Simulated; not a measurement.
## SiO2 (P3_121): Ti_Si, q = −1

One charge state (−1) of a substitutional impurity in SiO2 (P3_121), run in a cell of 72 host atoms with 1 Si taken out and 1 Ti put in.

Program: an electronic-structure code. Level of theory: plane-wave PAW DFT, r2SCAN; relaxation and single points of a defect supercell at fixed charge in a uniform background. Results are calculated unless marked as measured.

## (1) Set-up

The cell holds 72 atoms: 23 Si, 48 O and 1 Ti. Cell: a = 9.842 Å, b = 9.842 Å, c = 10.833 Å, α = 90.0°, β = 90.0°, γ = 120.0°. It derives from SiO2 (space group P3_121). Nearest the centre at fractional (0.266, 0.266, 0.500): Ti10 at 0.00 Å, O9 at 1.61 Å, O14 at 1.61 Å, O16 at 1.62 Å, O4 at 1.62 Å, Si30 at 3.06 Å, Si38 at 3.06 Å, Si12 at 3.06 Å. The cell carries charge −1.

Screening for the image-charge correction: ε∞ = (2.49, 2.49, 2.52), ε0 = (4.64, 4.64, 4.86), computed on the host (DFPT, PBEsol, on the r2SCAN cell), and a cell off the functional's own equilibrium shifts the ionic part.

The cell's shortest repeat is 9.8 Å.

Spin is on, and the cell's moment is fixed at 1 μB.

## (2) Relaxing the atoms, r2SCAN

Random displacements of about 0.05 Å break the site symmetry at the start, so that the relaxation can reach a distorted minimum if there is one. Forces are taken at one point at (¼, ¼, ¼). The cell holds 1 electron more than the neutral one, with a uniform background that keeps it neutral on the whole. The electron count is odd, so at least one spin is unpaired; this run locks the moment at 1 μB.

qm1_M1.relax/input.yaml

```yaml
crystal:
  lattice:
    - [9.84220413, 0.0, 0.0]
    - [-4.92110207, 8.52359881, 0.0]
    - [0.0, 0.0, 10.83306953]
  atoms:
    - { symbol: Si, position: [0.26551436, 0.26551436, 0.0] }
    - { symbol: Si, position: [0.0, 0.23448564, 0.33333333] }
    - { symbol: Si, position: [0.23448564, 0.0, 0.16666667] }
    - { symbol: O, position: [0.13451903, 0.2066065, 0.39229212] }
    - { symbol: O, position: [0.2933935, 0.42791253, 0.05895878] }
    - { symbol: O, position: [0.07208747, 0.36548097, 0.22562545] }
    - { symbol: O, position: [0.2066065, 0.13451903, 0.10770788] }
    - { symbol: O, position: [0.36548097, 0.07208747, 0.27437455] }
    - { symbol: O, position: [0.42791253, 0.2933935, 0.44104122] }
    - { symbol: Ti, position: [0.26551436, 0.26551436, 0.5] }
    - { symbol: Si, position: [0.0, 0.23448564, 0.83333333] }
    - { symbol: Si, position: [0.23448564, 0.0, 0.66666667] }
    - { symbol: O, position: [0.13451903, 0.2066065, 0.89229212] }
    - { symbol: O, position: [0.2933935, 0.42791253, 0.55895878] }
    - { symbol: O, position: [0.07208747, 0.36548097, 0.72562545] }
    - { symbol: O, position: [0.2066065, 0.13451903, 0.60770788] }
    - { symbol: O, position: [0.36548097, 0.07208747, 0.77437455] }
    - { symbol: O, position: [0.42791253, 0.2933935, 0.94104122] }
    - { symbol: Si, position: [0.26551436, 0.76551436, 0.0] }
    - { symbol: Si, position: [0.0, 0.73448564, 0.33333333] }
    - { symbol: Si, position: [0.23448564, 0.5, 0.16666667] }
    - { symbol: O, position: [0.13451903, 0.7066065, 0.39229212] }
    - { symbol: O, position: [0.2933935, 0.92791253, 0.05895878] }
    - { symbol: O, position: [0.07208747, 0.86548097, 0.22562545] }
    - { symbol: O, position: [0.2066065, 0.63451903, 0.10770788] }
    - { symbol: O, position: [0.36548097, 0.57208747, 0.27437455] }
    - { symbol: O, position: [0.42791253, 0.7933935, 0.44104122] }
    - { symbol: Si, position: [0.26551436, 0.76551436, 0.5] }
    - { symbol: Si, position: [0.0, 0.73448564, 0.83333333] }
    - { symbol: Si, position: [0.23448564, 0.5, 0.66666667] }
    - { symbol: O, position: [0.13451903, 0.7066065, 0.89229212] }
    - { symbol: O, position: [0.2933935, 0.92791253, 0.55895878] }
    - { symbol: O, position: [0.07208747, 0.86548097, 0.72562545] }
    - { symbol: O, position: [0.2066065, 0.63451903, 0.60770788] }
    - { symbol: O, position: [0.36548097, 0.57208747, 0.77437455] }
    - { symbol: O, position: [0.42791253, 0.7933935, 0.94104122] }
    - { symbol: Si, position: [0.76551436, 0.26551436, 0.0] }
    - { symbol: Si, position: [0.5, 0.23448564, 0.33333333] }
    - { symbol: Si, position: [0.73448564, 0.0, 0.16666667] }
    - { symbol: O, position: [0.63451903, 0.2066065, 0.39229212] }
    - { symbol: O, position: [0.7933935, 0.42791253, 0.05895878] }
    - { symbol: O, position: [0.57208747, 0.36548097, 0.22562545] }
    - { symbol: O, position: [0.7066065, 0.13451903, 0.10770788] }
    - { symbol: O, position: [0.86548097, 0.07208747, 0.27437455] }
    - { symbol: O, position: [0.92791253, 0.2933935, 0.44104122] }
    - { symbol: Si, position: [0.76551436, 0.26551436, 0.5] }
    - { symbol: Si, position: [0.5, 0.23448564, 0.83333333] }
    - { symbol: Si, position: [0.73448564, 0.0, 0.66666667] }
    - { symbol: O, position: [0.63451903, 0.2066065, 0.89229212] }
    - { symbol: O, position: [0.7933935, 0.42791253, 0.55895878] }
    - { symbol: O, position: [0.57208747, 0.36548097, 0.72562545] }
    - { symbol: O, position: [0.7066065, 0.13451903, 0.60770788] }
    - { symbol: O, position: [0.86548097, 0.07208747, 0.77437455] }
    - { symbol: O, position: [0.92791253, 0.2933935, 0.94104122] }
    - { symbol: Si, position: [0.76551436, 0.76551436, 0.0] }
    - { symbol: Si, position: [0.5, 0.73448564, 0.33333333] }
    - { symbol: Si, position: [0.73448564, 0.5, 0.16666667] }
    - { symbol: O, position: [0.63451903, 0.7066065, 0.39229212] }
    - { symbol: O, position: [0.7933935, 0.92791253, 0.05895878] }
    - { symbol: O, position: [0.57208747, 0.86548097, 0.22562545] }
    - { symbol: O, position: [0.7066065, 0.63451903, 0.10770788] }
    - { symbol: O, position: [0.86548097, 0.57208747, 0.27437455] }
    - { symbol: O, position: [0.92791253, 0.7933935, 0.44104122] }
    - { symbol: Si, position: [0.76551436, 0.76551436, 0.5] }
    - { symbol: Si, position: [0.5, 0.73448564, 0.83333333] }
    - { symbol: Si, position: [0.73448564, 0.5, 0.66666667] }
    - { symbol: O, position: [0.63451903, 0.7066065, 0.89229212] }
    - { symbol: O, position: [0.7933935, 0.92791253, 0.55895878] }
    - { symbol: O, position: [0.57208747, 0.86548097, 0.72562545] }
    - { symbol: O, position: [0.7066065, 0.63451903, 0.60770788] }
    - { symbol: O, position: [0.86548097, 0.57208747, 0.77437455] }
    - { symbol: O, position: [0.92791253, 0.7933935, 0.94104122] }
  host:
    repeats: [2, 2, 2]
    atoms:
      - { symbol: Si, position: [0.53102872, 0.53102872, 0.0] }
      - { symbol: Si, position: [0.0, 0.46897128, 0.66666667] }
      # ... 7 more atoms of the perfect host
total_charge: -1
basis:
  ecutwfc: 500
  xc_grid: 2
hamiltonian:
  xc: r2scan
  pseudopotentials: { kind: paw, paw: { folder: soft_1 } }
kpoints:
  mp_grid: { grid: [1, 1, 1], shift: [0.25, 0.25, 0.25] }
magnetization:
  spin_polarized: true
  initial_magnetization: 1
  spin_locking: { lock_magnetization: hard }
scf:
  occupations: { method: fixed }
  max_iter: 60
output:
  forces: true
  charged_corrections:
    epsilon: [2.49, 2.49, 2.52]
    static_epsilon: [4.64, 4.64, 4.86]
    defect_position: [0.265514, 0.265514, 0.5]
relax:
  f_tol: 0.02
  max_steps: 80
  random_displacement: { amplitude: 0.05, seed: 8161 }
checkpoint:
  write: "../qm1_M1.relax.run"
  compress: false
  write_wavefunctions: true
  write_every: 100000
```

The run is started by

```bash
$ dft run input.yaml --threads 8 --pin off --max-ram 22609MiB --backend cpu --events-out ev --progress --plain --runs-dir out
```

Numbers of over 12 decimals in the logs are rounded to 6 here.

Output:

```text
[... repeated set-up lines and file paths are left out, and long positions are rounded to six places ...]
Warning: This run holds its total moment fixed (magnetization.spin_locking.lock_magnetization: hard) and mixes its density by anderson or broyden (scf.mixing.algorithm, typed or taken by auto). [...]
Engine: dft, aarch64-unknown-linux-gnu
Pseudopotentials: kind: paw
Pseudopotential: Si, paw, valence charge 4, recommended cutoff 500 eV (meta_gga), soft_1/Si.paw
Pseudopotential: O, paw, valence charge 6, recommended cutoff 500 eV (meta_gga), soft_1/O.paw
Pseudopotential: Ti, paw, valence charge 12, recommended cutoff 500 eV (meta_gga), soft_1/Ti.paw
Functional definition: r2SCAN
  parameter k0 = 0.174
  parameter k1 = 0.065
  parameter a1 = 4.9479
  exchange = r2scan_x(k0 = k0, k1 = k1, a1 = a1)
  correlation = r2scan_c
Crystal: 72 atoms, lattice volume = 908.797 Å³
Basis set: ecut = 500 eV, 23025 PW (Γ), exchange–correlation on 144×144×160 points (8 copies of the dense FFT grid, shifted against one another)
Bands: 269, of which v1, the nominal top of the filled ones, is band 197 counted from 1 (196 counted from 0)
Symmetry: 1 space group operations
k-points: 1
Non-local potential: Si, projectors of the file, l = 0: 2, l = 1: 2, l = 2: 1
Non-local potential: O, projectors of the file, l = 0: 2, l = 1: 2, l = 2: 1
Non-local potential: Ti, projectors of the file, l = 0: 3, l = 1: 2, l = 2: 3, l = 3: 1
PAW form: soft (Blöchl's): semilocal exchange-correlation on the pseudo side does not see the compensation charge
PAW frozen core: Si, regenerated for the run's functional (the file was generated under x = pbe(κ = 0.804, μ = 0.219515), c = pbe(β = 0.066725))
PAW frozen core: O, regenerated for the run's functional (the file was generated under x = pbe(κ = 0.804, μ = 0.219515), c = pbe(β = 0.066725))
PAW frozen core: Ti, regenerated for the run's functional (the file was generated under x = pbe(κ = 0.804, μ = 0.219515), c = pbe(β = 0.066725))
PAW one-centre angular grid: Si, 302 points (default); XC on 160 Gauss nodes
PAW one-centre angular grid: O, 302 points (default); XC on 160 Gauss nodes
PAW one-centre angular grid: Ti, 590 points (default); XC on 160 Gauss nodes
Initial density: superposition of atomic densities (chi_scale 0.1, normalization cell, long waves kept (reshape's long-wave potential 0.34 eV rms))
Starting moments: Σ|m| = 1 μB on 72 of 72 sites
Initial wavefunctions: pseudopotential atomic-orbital guess
Functional: x = r2scan, c = r2scan; τ floored in thin density (d = 2e-4 eV/Å³)
SCF iter   1: F=—  HF=-44607.404542 eV  |F-HF|=—  |Δ(HF+E_count)|=         —  Δρ=6.74e-2 (↑6.74e-2 ↓6.35e-2)  dr2=1.65e2  dr2_τ=4.18e0  dr2_m=6.44e-1  M=1.000 μB ∫|m|=1.059 μB  β_m=1.20  ethr=3.10e-3  ⟨swp⟩=5.0  Hψ=1746  notcnv=0  defer=138
preconditioner: auto → Resta (q_TF=auto, 2.373 Å⁻¹)  ε∞=2.7  [insulator: Δε(μ)=0.073 eV  Ē_g=18.704 eV  n_scr=212 (ndim 8)  ℏωp=24.1 eV  f_vac=0.005  ε∞_Penn≈2.7]
spin=Collinear: Resta preconditioning applied to the charge; magnetization (m = ρ↑ − ρ↓) channel mixes plain (no charge-response kernel on spin).
SCF iter   2: F=—  HF=-44574.875223 eV  |F-HF|=—  |Δ(HF+E_count)|=    3.25e1  Δρ=3.34e-2 (↑3.27e-2 ↓3.34e-2)  dr2=4.50e1  dr2_τ=3.97e-1  dr2_m=2.13e-2  M=1.000 μB ∫|m|=1.097 μB  β_m=1.20  ethr=3.10e-3  ⟨swp⟩=4.0  Hψ=989  notcnv=0  defer=137  κ⁻¹=1.0e0(r=1)
SCF iter   3: F=—  HF=-44571.185631 eV  |F-HF|=—  |Δ(HF+E_count)|=    3.69e0  Δρ=2.19e-2 (↑2.19e-2 ↓1.65e-2)  dr2=6.64e0  dr2_τ=1.57e-1  dr2_m=5.26e-1  M=1.000 μB ∫|m|=1.127 μB  β_m=1.20  ethr=3.10e-3  ⟨swp⟩=3.0  Hψ=962  notcnv=0  defer=138  κ⁻¹=7.5e-2(r=2)
SCF iter   4: F=—  HF=-44571.442601 eV  |F-HF|=—  |Δ(HF+E_count)|=   2.57e-1  Δρ=1.27e-2 (↑1.23e-2 ↓1.27e-2)  dr2=2.99e0  dr2_τ=5.30e-2  dr2_m=5.46e-3  M=1.000 μB ∫|m|=1.049 μB  β_m=1.20  ethr=1.69e-3  ⟨swp⟩=2.0  Hψ=958  notcnv=0  defer=140  κ⁻¹=1.7e-2(r=3)
SCF iter   5: F=—  HF=-44571.883043 eV  |F-HF|=—  |Δ(HF+E_count)|=   4.40e-1  Δρ=7.60e-3 (↑7.60e-3 ↓6.19e-3)  dr2=1.08e0  dr2_τ=2.41e-2  dr2_m=3.76e-2  M=1.000 μB ∫|m|=1.053 μB  β_m=1.20  ethr=7.62e-4  ⟨swp⟩=4.0  Hψ=813  notcnv=0  defer=140  κ⁻¹=4.0e-3(r=4)
SCF iter   6: F=—  HF=-44571.969992 eV  |F-HF|=—  |Δ(HF+E_count)|=   8.69e-2  Δρ=4.33e-3 (↑4.33e-3 ↓3.81e-3)  dr2=2.93e-1  dr2_τ=7.82e-3  dr2_m=9.69e-3  M=1.000 μB ∫|m|=1.055 μB  β_m=1.20  ethr=2.76e-4  ⟨swp⟩=3.0  Hψ=883  notcnv=0  defer=141  κ⁻¹=3.1e-3(r=5)
SCF iter   7: F=—  HF=-44572.035164 eV  |F-HF|=—  |Δ(HF+E_count)|=   6.52e-2  Δρ=9.08e-4 (↑9.08e-4 ↓8.56e-4)  dr2=1.73e-2  dr2_τ=4.48e-4  dr2_m=1.62e-4  M=1.000 μB ∫|m|=1.040 μB  β_m=1.20  ethr=7.46e-5  ⟨swp⟩=4.0  Hψ=809  notcnv=0  defer=141  κ⁻¹=1.3e-4(r=6)
SCF iter   8: F=—  HF=-44572.041241 eV  |F-HF|=—  |Δ(HF+E_count)|=   6.08e-3  Δρ=5.01e-4 (↑5.01e-4 ↓4.93e-4)  dr2=5.91e-3  dr2_τ=1.34e-4  dr2_m=8.21e-5  M=1.000 μB ∫|m|=1.038 μB  β_m=1.20  ethr=4.41e-6  ⟨swp⟩=3.0  Hψ=879  notcnv=0  defer=141  κ⁻¹=3.2e-5(r=7)
SCF iter   9: F=—  HF=-44572.045171 eV  |F-HF|=—  |Δ(HF+E_count)|=   3.93e-3  Δρ=2.68e-4 (↑2.68e-4 ↓1.76e-4)  dr2=1.55e-3  dr2_τ=2.62e-5  dr2_m=7.06e-5  M=1.000 μB ∫|m|=1.037 μB  β_m=1.20  ethr=1.50e-6  ⟨swp⟩=2.0  Hψ=868  notcnv=0  defer=141  κ⁻¹=3.7e-6(r=8)
[...]
relax step   7: F+E_penalty+E_count = -44580.46359662 eV  Δ(F+E_penalty+E_count) = -1.138e-3 eV  max|allowed force component| = 1.743e-2 eV/Å  Δτ_max = 0.0072 Å  (8 SCF iters, dr2 threshold 5.63e-7 eV, accepted)
[...]
relax step   8: F+E_penalty+E_count = -44580.46359671 eV  Δ(F+E_penalty+E_count) = -9.061e-8 eV  max|allowed force component| = 1.741e-2 eV/Å  Δτ_max = 0.0000 Å  (5 SCF iters, accepted)
NSCF: frozen V_eff on 1 k-points
the band table was solved once a step of the walk had ended and its energy, with any forces and stress, was formed, with the checks that follow a solve (2872 applications of the Hamiltonian). They found nothing against the state; [...]
iter 1 solved again at ethr=7.84e-12 eV; its pass at ethr=3.10e-3 eV (dr2=3.08e-8 eV) is discarded
SCF iter   1: F=—  HF=-44580.463597 eV  |F-HF|=—  |Δ(HF+E_count)|=         —  Δρ=1.45e-6 (↑1.45e-6 ↓8.56e-7)  dr2=3.08e-8  dr2_τ=3.41e-10  dr2_m=1.03e-9  M=1.000 μB ∫|m|=1.090 μB  β_m=1.20  ethr=7.84e-12  ⟨swp⟩=1.0  Hψ=1498  notcnv=0
SCF iter   2: F=-44580.463597 eV  HF=-44580.463597 eV  |F-HF|=8.32e-9  |Δ(HF+E_count)|=   4.27e-9  Δρ=1.21e-6 (↑1.21e-6 ↓8.46e-7)  dr2=2.36e-8  dr2_τ=1.96e-10  dr2_m=3.51e-10  M=1.000 μB ∫|m|=1.090 μB  ethr=7.84e-12  ⟨swp⟩=3.0  Hψ=1139  notcnv=0
SCF 9 converged in 2 iterations: F = -44580.463597 eV  dr2 = 2.36e-8
NSCF: frozen V_eff on 1 k-points
the band table was solved once a step of the walk had ended and its energy, with any forces and stress, was formed, with the checks that follow a solve (1879 applications of the Hamiltonian). They found nothing against the state; [...]
SCF converged after 2 iterations
Stability not checked: this state was not tested for a lower state beside it, because the mixer in use, unlike msr1, does not test its closes by its own steps (another_mixer; see scf.mixing.algorithm and scf.lower_state_search)
Magnetization: 1.0000 μB (197.0000 up, 196.0000 down)
Absolute magnetization: 1.0830 μB (∫|ρ↑−ρ↓|, with the PAW one-centre terms)
Spin contamination: 0.0028 ħ² per cell (⟨S²⟩ above its minimum at these occupations)
Per-site moments (μB) at R_I (Å): [(5.449226365558847e-6, 0.665451), (0.000901874, 0.650042), (5.70699429082859e-5, 0.664183), [... 69 left out ...]
Free energy (F): -44580.463597 eV
Harris-Foulkes:  -44580.463597 eV  (|F-HF|=8.32e-9)
Internal energy: -44580.463597 eV  (E = F + TS)
E sigma→0 (E₀):  -44580.463597 eV
Fermi energy:    7.771112 (↑ 7.771112, ↓ 2.643706) eV
--- Per-component energies (eV) ---
  E_band       = -2124.807665
  E_kinetic    = 9648.574384
  E_local      = -24698.572943  (includes V_loc(G=0)·N_el)
  E_nonlocal   = 3035.446513
  E_hartree    = 9142.646737
  E_xc         = -4790.648995
  E_vxc        = -6345.891377  (∫ρ·V_xc dr)
  E_paw        = -20936.857454  (= ΣΔE_a)
  E_vpaw       = -2447.414249  (= ΣTr[D̂ρ^β])
  E_aug_tail   = 0.013555  (compensation charges beyond the density's cutoff)
  E_vtau       = 397.742109  (kinetic-family band-sum trace: ∫τ·v_τ [+ j·A + Jᵃ·Aᵃ] dr)
  E_ewald      = -15977.520803
  E_core_change = -3.544592  (= ΣΔE_core)
  E_smearing   = -0.000000  (= −TS)
  E_closure    = -0.000000  (closes the sum)
  E_deformation_potential = -12.002794  (in the stress; not in F)
  Σ components = -44580.463597   (vs F -44580.463597, Δ=0.00e0)
--- Forces (eV/Å), atoms counted from 1 ---
  atom   1  Si    -0.00347251    -0.00334609     0.00109267
  atom   2  Si    -0.00005288    -0.00245577    -0.00016322
  [... 1 atom left out ...]
  atom   4  O     -0.00005134     0.00366469    -0.00405544
  [... 4 atoms left out ...]
  atom   9  O     -0.00792443    -0.00800700    -0.00803452
  atom  10  Ti     0.00893956     0.01740868     0.00227414
  [... 1 atom left out ...]
  atom  12  Si    -0.00609988    -0.00201140    -0.00137629
  [... 1 atom left out ...]
  atom  14  O      0.00001185    -0.01244473     0.00605569
  [... 1 atom left out ...]
  atom  16  O      0.00429964     0.00299157     0.00324256
  [... 13 atoms left out ...]
  atom  30  Si    -0.00419588     0.00853425     0.00129652
  [... 1 atom left out ...]
  atom  32  O     -0.00031638    -0.00091852    -0.00093704
  [... 5 atoms left out ...]
  atom  38  Si     0.00965615     0.00332493    -0.00060559
  [... 34 atoms left out ...]
  max |Σ_I F_I| component: 1.21e-3 eV/Å
--- Charged-cell corrections in eV (Makov–Payne, q = -1.000 e, ε = [4.640, 4.640, 4.860]) ---
  F (periodic)     = -44580.463597  (uncorrected; the corrections below are reported, never added to it)
  E_corr1          = +0.447975  (monopole, q²α_M/2ε̄L, of the cell on which ε is isotropic)
  F Makov-Payne    = -44580.015622  (F + E_corr1; no measured alignment; for a localised charge, not one spread in a band: unchecked)
  no potential alignment in this run, which stands beside a crystal: run the host's input off dft write-host-input, and read the two finished runs by dft place-levels (neither reads a slab, a wire or a sheet, whose cell leaves a vacuum)
--- Band table (eV) ---
  k-point 0 ↑: bands = ["-53.0000", "-28.5414", "-28.3204", "-28.3146", [... 261 left out ...] "14.8535", "14.9014", "14.9455", "15.0004"]
  k-point 0 ↓: bands = ["-52.0059", "-28.2172", "-26.9804", "-26.8979", [... 261 left out ...] "14.8636", "14.9071", "14.9573", "15.0109"]
--- Relaxed structure (8 steps of the walk, 8 accepted, 0 SCFs on fresh bases) ---
  F+E_penalty+E_count = -44580.46359671 eV   max|allowed force component| = 1.741e-2 eV/Å
  atoms:
    - { symbol: Si, position: [0.270751, 0.270163, -0.000511] }
    - { symbol: Si, position: [0.003653, 0.230190, 0.324390] }
    [... 1 atom left out ...]
    - { symbol: O, position: [0.144798, 0.206235, 0.362494] }
    [... 4 atoms left out ...]
    - { symbol: O, position: [0.475519, 0.299645, 0.450398] }
    - { symbol: Ti, position: [0.283464, 0.282897, 0.499568] }
    [... 1 atom left out ...]
    - { symbol: Si, position: [0.230713, 0.002945, 0.674572] }
    [... 1 atom left out ...]
    - { symbol: O, position: [0.300319, 0.475012, 0.548712] }
    [... 1 atom left out ...]
    - { symbol: O, position: [0.206576, 0.143981, 0.636480] }
    [... 13 atoms left out ...]
    - { symbol: Si, position: [0.231838, 0.516828, 0.665595] }
    [... 1 atom left out ...]
    - { symbol: O, position: [0.288944, 0.941175, 0.556960] }
    [... 5 atoms left out ...]
    - { symbol: Si, position: [0.517368, 0.231261, 0.333467] }
    [... 34 atoms left out ...]
```

Elapsed: 3.7 min, on 8 threads of Arm Neoverse V2, shared host; peak memory 3.8 GiB; 28 min of CPU time.

Step by step:

```csv
step,energy less that of the first step (eV),largest force component (eV/Å)
1,0.0000,14.1744
2,-4.9319,6.9312
3,-7.6528,2.9795
4,-8.2886,0.4602
5,-8.4051,0.1903
6,-8.4168,0.0672
7,-8.4179,0.0174
8,-8.4179,0.0174
```

The atoms that moved most (Å, from the sites as typed, ahead of the random displacement, the mean shift of all atoms taken out):

```csv
atom,dx,dy,dz,length
O14,-0.170,0.401,-0.106,0.448
O9,0.432,0.053,0.107,0.448
O4,0.097,-0.003,-0.317,0.332
O16,-0.053,0.081,0.317,0.331
O34,-0.185,0.188,0.163,0.310
O40,0.255,-0.066,-0.163,0.310
Si30,-0.115,0.143,-0.006,0.184
Si38,0.181,-0.028,0.007,0.183
```

The largest force component ends at 0.0174 eV/Å, within the tolerance of 0.02 eV/Å. The energy fell by 8.42 eV, counted from the randomly displaced start.

Neighbours of Ti10 at the end:

```csv
atom,distance (Å)
O9,1.890
O14,1.890
O16,1.899
O4,1.899
Si30,3.157
Si38,3.157
Si12,3.166
Si2,3.166
```

(Part 1 of 2 ends here.)

[Logs are printed without paths, hosts, clocks, repeated set-up lines and the standing remarks that a program may print on its own settings, such as how far it seeks lower states.]

[Hosts, paths, dates, database ids (printed as entryN), source tags and the programs' standing remarks are cut or masked in the printed files.]

[A defect's name tells the site on which it was built; relaxed atoms can leave that site.]

[For some hosts the program warned that the k-mesh of the response run may be too coarse for force constants and the static dielectric constant; such warnings are not shown here.]
